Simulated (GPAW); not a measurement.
**BaTiO3: optical spectrum from first principles**

The structure is tetragonal, space group P4/mmm (No. 123). Conventional cell: a = 4.000 Å, b = 4.000 Å, c = 4.018 Å, α = 90.00°, β = 90.00°, γ = 90.00°. Nearest to Ba lie 12 O at 2.83 Å. Nearest to Ti lie 6 O at 2.00 to 2.01 Å. Nearest to O lie 2 Ti at 2.00 Å and 4 Ba at 2.83 Å. Nearest to O lie 2 Ti at 2.01 Å and 4 Ba at 2.83 Å. Farther neighbours and most contacts between anions are not listed.

* method: DFT, PBE, plane-wave PAW (GPAW data sets), scalar-relativistic, RPA, optical limit (and 2 further levels or steps)
* program: GPAW 26.7.0
* settings of one run: response mesh 8×8×8, line width 0.2 eV, local field cutoff 60 eV, cutoff 500 eV, RPA kernel
* cost: 3 runs, 3.3 min in all on 1 thread of Arm Neoverse V1, shared host (the runs of this entry)
* notes: In this version of GPAW the matrix elements of the optical limit are incomplete, which can lower ε − 1 by up to a tenth where first-row anions or d states rule, and shift it by more in d metals. Excitons and phonon-assisted transitions are missing; PBE gaps are as a rule too small, which pulls the onset down and ε∞ up. Distinct maxima of Im ε, read by a parabola through the highest points, lie at 4.05 eV (6.8), 7.20 eV (4.4), 9.00 eV (4.4) and 18.26 eV (1.7) for E ∥ x. Spin-orbit coupling is left out although heavy atoms are present.
* electronic dielectric constant ε∞, mean over x, y and z (by symmetry where fewer were run) (RPA): 6.04
* main peak of Im epsilon, first axis: 4.05 eV
* centre of weight of the strongest loss peak in the window, first axis: 13.1 eV

At this level (PBE, RPA) BaTiO3 has a mean ε∞ = 6.04 and n = 2.49 at 1550 nm (E ∥ x), and Im ε peaks at 4.0 eV (E ∥ x). On the mesh the gap is 1.77 eV and the least direct gap 1.91 eV, so on this mesh the band edges lie at different points.

[Hosts, paths, dates, database ids (printed as entryN), source tags and the programs' standing remarks are cut or masked in the printed files.]
